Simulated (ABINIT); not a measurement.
# B2O3 (Cmc2_1): G0W0 with ABINIT, start to end, part 3 of 3

How does a plane-wave GW calculation on B2O3 (Cmc2_1) run from the first input to the gap?

ABINIT 10.8.3; LDA and many-body steps on it, plane waves. Known limits of the many-body steps: not at the basis limit; coarse k mesh.

So far. Step 4 (Empty states on the mesh, 3×3×2 mesh, 148 bands): On this mesh the gap is 8.480 eV. The earlier step found 8.434 eV, so this mesh misses an edge. Step 5 (Screening, 3×3×2 mesh, 140 bands, screening to 106.1 eV): Local fields lower ε∞ by 5 %. On a Γ-centred mesh this coarse the value itself is usually too large, while a short band sum pulls it down.

## (6) Self-energy, 3×3×2 mesh, 140 bands, screening to 106.1 eV

The self-energy is evaluated for the states that the input lists, and the levels follow from it, in one-shot runs by the linearised quasiparticle equation.

This step: G0W0 on LDA, plane waves, norm-conserving pseudopotentials.

File run.abi:

```
acell 3*1.0 Angstrom
rprim 
  3.908652957500 -2.309224812200 0.000000000000
  3.908652957500 2.309224812200 0.000000000000
  0.000000000000 0.000000000000 4.133428500000
ntypat 2
znucl 5 8
natom 10
typat 1 1 1 1 2 2 2 2 2 2
xred 
  0.324448730000 0.005559930000 0.432205470000
  0.675551270000 0.994440070000 0.932205470000
  0.005559930000 0.324448730000 0.932205470000
  0.994440070000 0.675551270000 0.432205470000
  0.245118930000 0.754881070000 0.499814370000
  0.754881070000 0.245118930000 0.999814370000
  0.660523020000 0.921122190000 0.581586350000
  0.339476980000 0.078877810000 0.081586350000
  0.921122190000 0.660523020000 0.081586350000
  0.078877810000 0.339476980000 0.581586350000
pp_dirpath "pseudos"
pseudos "B.upf, O.upf"
ecut 36
ngkpt 3 3 2
nshiftk 1
shiftk 0 0 0
kptopt 1
chksymbreak 0
istwfk *1
occopt 1
irdwfk 1
optdriver 4
nband 140
gwcalctyp 0
ecutsigx 36
symsigma 1
nkptgw 8
kptgw 
  0.0000000000 0.0000000000 0.0000000000
  0.3333333333 0.0000000000 0.0000000000
  0.3333333333 0.3333333333 0.0000000000
  -0.3333333333 0.3333333333 0.0000000000
  0.0000000000 0.0000000000 0.5000000000
  0.3333333333 0.0000000000 0.5000000000
  0.3333333333 0.3333333333 0.5000000000
  -0.3333333333 0.3333333333 0.5000000000
bdgw 
  7 28
  7 28
  7 28
  7 28
  7 28
  7 28
  7 28
  7 28
ecuteps 3.9
irdscr 1
ppmodel 1
indata_prefix "in"
outdata_prefix "out"
tmpdata_prefix "tmp"
```

Started as:

```
$ OMP_NUM_THREADS=1 mpirun -n 8 abinit run.abi > log
```

Numbers of over 12 decimals in the logs are rounded to 6 here.

The program printed:

```text
.Version 10.8.3 of ABINIT. v10.8.2 released Aug 2026.

 Symmetries : space group Cm c 2_1 (# 36); Bravais oC (1-face-center ortho.)
[... echo of the input left out ...]
== DATASET  1 ==================================================================
-   mpi_nproc: 8, omp_nthreads: 1 (-1 if OMP is not activated)

--- !DatasetInfo
iteration_state: {dtset: 1, }
dimensions: {natom: 10, nkpt: 8, mband: 140, nsppol: 1, nspinor: 1, nspden: 1, mpw: 5220, }
cutoff_energies: {ecut:  36.0, pawecutdg:  -1.0, }
electrons: {nelect:   4.80000000E+01, charge:   0.00000000E+00, occopt:   1.00000000E+00, tsmear:   1.00000000E-02, }

 SIGMA: Calculation of the GW corrections

 Based on a program developped by R.W. Godby, V. Olevano, G. Onida, and L. Reining.
 Incorporated in ABINIT by V. Olevano, G.-M. Rignanese, and M. Torrent.
.Using double precision arithmetic ; gwpc =  8

[... cell and pseudopotentials left out ...]
--------------------------------------------------------------------------------

 ==== K-mesh for the wavefunctions ====
 Number of points in the irreducible wedge :     8
[... list of points left out ...]
 Together with  4 symmetry operations and time-reversal symmetry
 yields    18 points in the full Brillouin Zone.

 ==== Q-mesh for screening function ====
 Number of points in the irreducible wedge :     8
[... list of points left out ...]
 Together with  4 symmetry operations and time-reversal symmetry
 yields    18 points in the full Brillouin Zone.

 vcoul_init : cutoff-mode = AUXILIARY_FUNCTION
 q-points for optical limit:   1
     1)      0.000010    0.000020    0.000030
 setmesh: FFT mesh size selected  =    54x   54x   48
          total number of points  =       139968

 Number of electrons calculated from density =   48.0000; Expected =   48.0000
 average of density, n =  0.095326
 r_s =    1.3580
 omega_plasma =   29.7825 [eV]

 === KS Band Gaps ===
  >>>> For spin  1
   Minimum direct gap =   8.7260 [eV], located at k-point      :   0.0000  0.0000  0.0000
   Fundamental gap    =   8.4803 [eV], Top of valence bands at :   0.0000  0.0000  0.5000
                                       Bottom of conduction at :   0.0000  0.0000  0.0000
 SIGMA fundamental parameters:
 PLASMON POLE MODEL  1
 number of plane-waves for SigmaX                 5217
 number of plane-waves for SigmaC and W            187
 number of plane-waves for wavefunctions          5217
 number of bands                                   140
 number of independent spin polarizations            1
 number of spinorial components                      1
 number of k-points in IBZ                           8
 number of q-points in IBZ                           8
 number of symmetry operations                       4
 number of k-points in BZ                           18
 number of q-points in BZ                           18
 number of frequencies for dSigma/dE                 9
 frequency step for dSigma/dE [eV]                0.25
 number of omega for Sigma on real axis              0
 max omega for Sigma on real axis  [eV]           0.00
 zcut for avoiding poles [eV]                     0.10

 EPSILON^-1 parameters (SCR file):
 dimension of the eps^-1 matrix on file            187
 dimension of the eps^-1 matrix used               187
 number of plane-waves for wavefunctions          5217
 number of bands                                   140
 number of q-points in IBZ                           8
 number of frequencies                               2
 number of real frequencies                          1
 number of imag frequencies                          1

 matrix elements of self-energy operator (all in [eV])

 Perturbative Calculation

--- !SelfEnergy_ee
iteration_state: {dtset: 1, }
kpoint     : [   0.000,    0.000,    0.000, ]
spin       : 1
KS_gap     :    8.726
QP_gap     :   11.403
Delta_QP_KS:    2.677
data: !SigmaeeData |
     Band     E0 <VxcDFT>   SigX SigC(E0)      Z dSigC/dE  Sig(E)    E-E0       E
        7  -7.106 -16.863 -24.258   5.040   0.807  -0.240 -18.762  -1.899  -9.005
        8  -6.703 -17.540 -25.093   5.056   0.814  -0.229 -19.572  -2.032  -8.735
        9  -6.511 -17.628 -25.010   4.983   0.812  -0.232 -19.577  -1.949  -8.459
       10  -5.077 -17.303 -24.041   4.693   0.817  -0.223 -18.975  -1.672  -6.749
       11  -4.539 -17.250 -23.929   4.642   0.819  -0.220 -18.919  -1.669  -6.209
       12  -3.956 -18.045 -24.276   4.382   0.823  -0.215 -19.567  -1.522  -5.478
       13  -2.942 -18.836 -25.130   4.437   0.829  -0.207 -20.375  -1.539  -4.481
       14  -2.829 -18.237 -24.477   4.416   0.827  -0.210 -19.745  -1.508  -4.337
       15  -1.984 -18.456 -24.694   4.469   0.825  -0.212 -19.916  -1.460  -3.444
       16  -1.237 -18.872 -24.838   4.313   0.828  -0.208 -20.240  -1.368  -2.605
[...]
--- !SelfEnergy_ee
iteration_state: {dtset: 1, }
kpoint     : [   0.333,    0.000,    0.000, ]
spin       : 1
KS_gap     :    9.457
QP_gap     :   12.640
Delta_QP_KS:    3.184
data: !SigmaeeData |
     Band     E0 <VxcDFT>   SigX SigC(E0)      Z dSigC/dE  Sig(E)    E-E0       E
[...]
--- !SelfEnergy_ee
iteration_state: {dtset: 1, }
kpoint     : [   0.333,    0.333,    0.000, ]
spin       : 1
KS_gap     :    9.442
QP_gap     :   12.652
Delta_QP_KS:    3.210
data: !SigmaeeData |
     Band     E0 <VxcDFT>   SigX SigC(E0)      Z dSigC/dE  Sig(E)    E-E0       E
[...]
--- !SelfEnergy_ee
iteration_state: {dtset: 1, }
kpoint     : [  -0.333,    0.333,    0.000, ]
spin       : 1
KS_gap     :    9.062
QP_gap     :   12.369
Delta_QP_KS:    3.307
data: !SigmaeeData |
     Band     E0 <VxcDFT>   SigX SigC(E0)      Z dSigC/dE  Sig(E)    E-E0       E
[...]
--- !SelfEnergy_ee
iteration_state: {dtset: 1, }
kpoint     : [   0.000,    0.000,    0.500, ]
spin       : 1
KS_gap     :    8.902
QP_gap     :   12.070
Delta_QP_KS:    3.167
data: !SigmaeeData |
     Band     E0 <VxcDFT>   SigX SigC(E0)      Z dSigC/dE  Sig(E)    E-E0       E
[...]
--- !SelfEnergy_ee
iteration_state: {dtset: 1, }
kpoint     : [   0.333,    0.000,    0.500, ]
spin       : 1
KS_gap     :    9.382
QP_gap     :   12.603
Delta_QP_KS:    3.221
data: !SigmaeeData |
     Band     E0 <VxcDFT>   SigX SigC(E0)      Z dSigC/dE  Sig(E)    E-E0       E
[...]
--- !SelfEnergy_ee
iteration_state: {dtset: 1, }
kpoint     : [   0.333,    0.333,    0.500, ]
spin       : 1
KS_gap     :    9.386
QP_gap     :   12.617
Delta_QP_KS:    3.231
data: !SigmaeeData |
     Band     E0 <VxcDFT>   SigX SigC(E0)      Z dSigC/dE  Sig(E)    E-E0       E
[...]
--- !SelfEnergy_ee
iteration_state: {dtset: 1, }
kpoint     : [  -0.333,    0.333,    0.500, ]
spin       : 1
KS_gap     :    9.667
QP_gap     :   12.973
Delta_QP_KS:    3.306
data: !SigmaeeData |
     Band     E0 <VxcDFT>   SigX SigC(E0)      Z dSigC/dE  Sig(E)    E-E0       E
[...]
24   2.454 -19.843 -25.754   4.424   0.828  -0.208 -21.073  -1.230   1.224
       25  12.122 -14.177  -7.634  -4.128   0.860  -0.163 -12.102   2.076  14.197
       26  12.122 -14.177  -7.634  -4.128   0.860  -0.163 -12.102   2.076  14.197
       27  12.715 -14.472  -7.881  -4.144   0.857  -0.167 -12.374   2.097  14.812
       28  12.715 -14.472  -7.881  -4.144   0.857  -0.167 -12.374   2.097  14.812

 New Fermi energy :        2.657862E-01 Ha ,    7.232411E+00 eV

 === QP Band Gaps ===
  >>>> For spin  1
   Minimum direct gap =  11.4032 [eV], located at k-point      :   0.0000  0.0000  0.0000
   Fundamental gap    =  11.1824 [eV], Top of valence bands at :   0.0000  0.0000  0.5000
                                       Bottom of conduction at :   0.0000  0.0000  0.0000

== END DATASET(S) ==============================================================
================================================================================

 -outvars: echo values of variables after computation  --------
           etotal      0.0000000000E+00
            nband         140
             nkpt           8
          spgroup          36
 [... the other variables as echoed above ...]

 Calculation completed.
```

Wall time 96 s (8 MPI ranks of Arm Neoverse V1, shared host); peak memory 4.4 GiB.

This step gave:

```
G0W0 gap on the mesh                         : 11.18 eV
starting gap on the mesh                     : 8.480 eV
k of the valence top                         : 0, 0, 0.5
k of the conduction bottom                   : 0, 0, 0
Z at the valence top                         : 0.827
Z at the conduction bottom                   : 0.868
least direct G0W0 gap on the computed points : 11.40 eV
```

The gap on the mesh goes from 8.48 eV to 11.18 eV, a correction of +2.70 eV. The start differs from the 8.43 eV found before because the two sample other k points.

Limits: finite bands, cutoff and mesh; coarse k mesh. v1 is the top filled band, c1 the lowest empty one. Levels before and after the correction, in eV, zero at the valence-band top of each column:

```
           conduction bottom  valence top
Kohn-Sham               8.48         0.00
     G0W0              11.18         0.00
```

```csv
,level,energy (eV)
Kohn-Sham,Γ v3,-0.613
Kohn-Sham,Γ v2,-0.273
Kohn-Sham,Γ v1,-0.246
Kohn-Sham,Γ c1,8.480
Kohn-Sham,Γ c2,9.007
Kohn-Sham,Γ c3,9.541
Kohn-Sham,(0 0 0.5) v3,-0.794
Kohn-Sham,(0 0 0.5) v2-v1,0.000
Kohn-Sham,(0 0 0.5) c1-c2,8.902
Kohn-Sham,(0 0 0.5) c3,10.530
G0W0,Γ v3,-0.564
G0W0,Γ v2,-0.341
G0W0,Γ v1,-0.221
G0W0,Γ c1,11.183
G0W0,Γ c2,12.285
G0W0,Γ c3,12.732
G0W0,(0 0 0.5) v3,-0.808
G0W0,(0 0 0.5) v2-v1,0.000
G0W0,(0 0 0.5) c1-c2,12.070
G0W0,(0 0 0.5) c3,13.791
```

## (7) Where the time went

Times are wall times on 8 MPI ranks of Arm Neoverse V1, shared host, good to a factor of about two.

```
                          step     time  share  memory (GiB)
                  ground state     54 s   17 %          0.75
bands along the symmetry lines     24 s    8 %          0.66
      empty states on the mesh  1.7 min   33 %            12
                     screening     38 s   12 %           2.4
                   self-energy     96 s   30 %           4.4
```

## (8) What came out

```yaml
lda_gap: 8.43 eV, indirect
g0w0_gap_on_the_mesh: 11.18 eV
g0w0_gap_over_the_zone_rigid_shift: 11.14 eV
gw_settings: 3×3×2 mesh, 140 bands, screening to 106.1 eV, Godby-Needs plasmon pole
known_limits: not at the basis limit; coarse k mesh
```

What this shows: G0W0 moves the gap on the mesh from 8.48 eV to 11.18 eV (+2.70 eV), with Z of 0.83 and 0.87 at the edges. The mesh misses the band edges by 0.05 eV in all; a rigid shift gives 11.14 eV for the zone. Local fields lower the RPA ε∞ on this mesh from 3.10 to 2.95; a Γ-centred mesh this coarse tends to raise both, most where the direct gap is narrow, while a short band sum lowers them. Bands and cutoff are finite, so the gap is not at the basis limit. The miss can reach some tenths of an eV and take either sign; the mesh is an error of its own. The 3×3×2 mesh is coarse for this cell, which bears on the long-range parts of exchange and screening.

[Paths, hosts, dates, memory and timing lines, banners, echoed tables and standing remarks are left out of the program output.]

[Logs are printed without paths, hosts, clocks, repeated set-up lines and the standing remarks that a program may print on its own settings, such as how far it seeks lower states.]

[Runs of the session that timed out or met a known fault of the program may be left out.]

[Hosts, paths, dates, database ids (printed as entryN), source tags and the programs' standing remarks are cut or masked in the printed files.]

[G0W0 gaps are taken among the corrected bands and points alone; a level outside them can change the order at an edge.]

[Where the unnamed code stands beside ABINIT at settings called matched, ABINIT's density can come from a denser mesh and the files from another edition; pairs whose starting gaps differed by over 0.03 eV were left out, so agreement reads better than it is.]
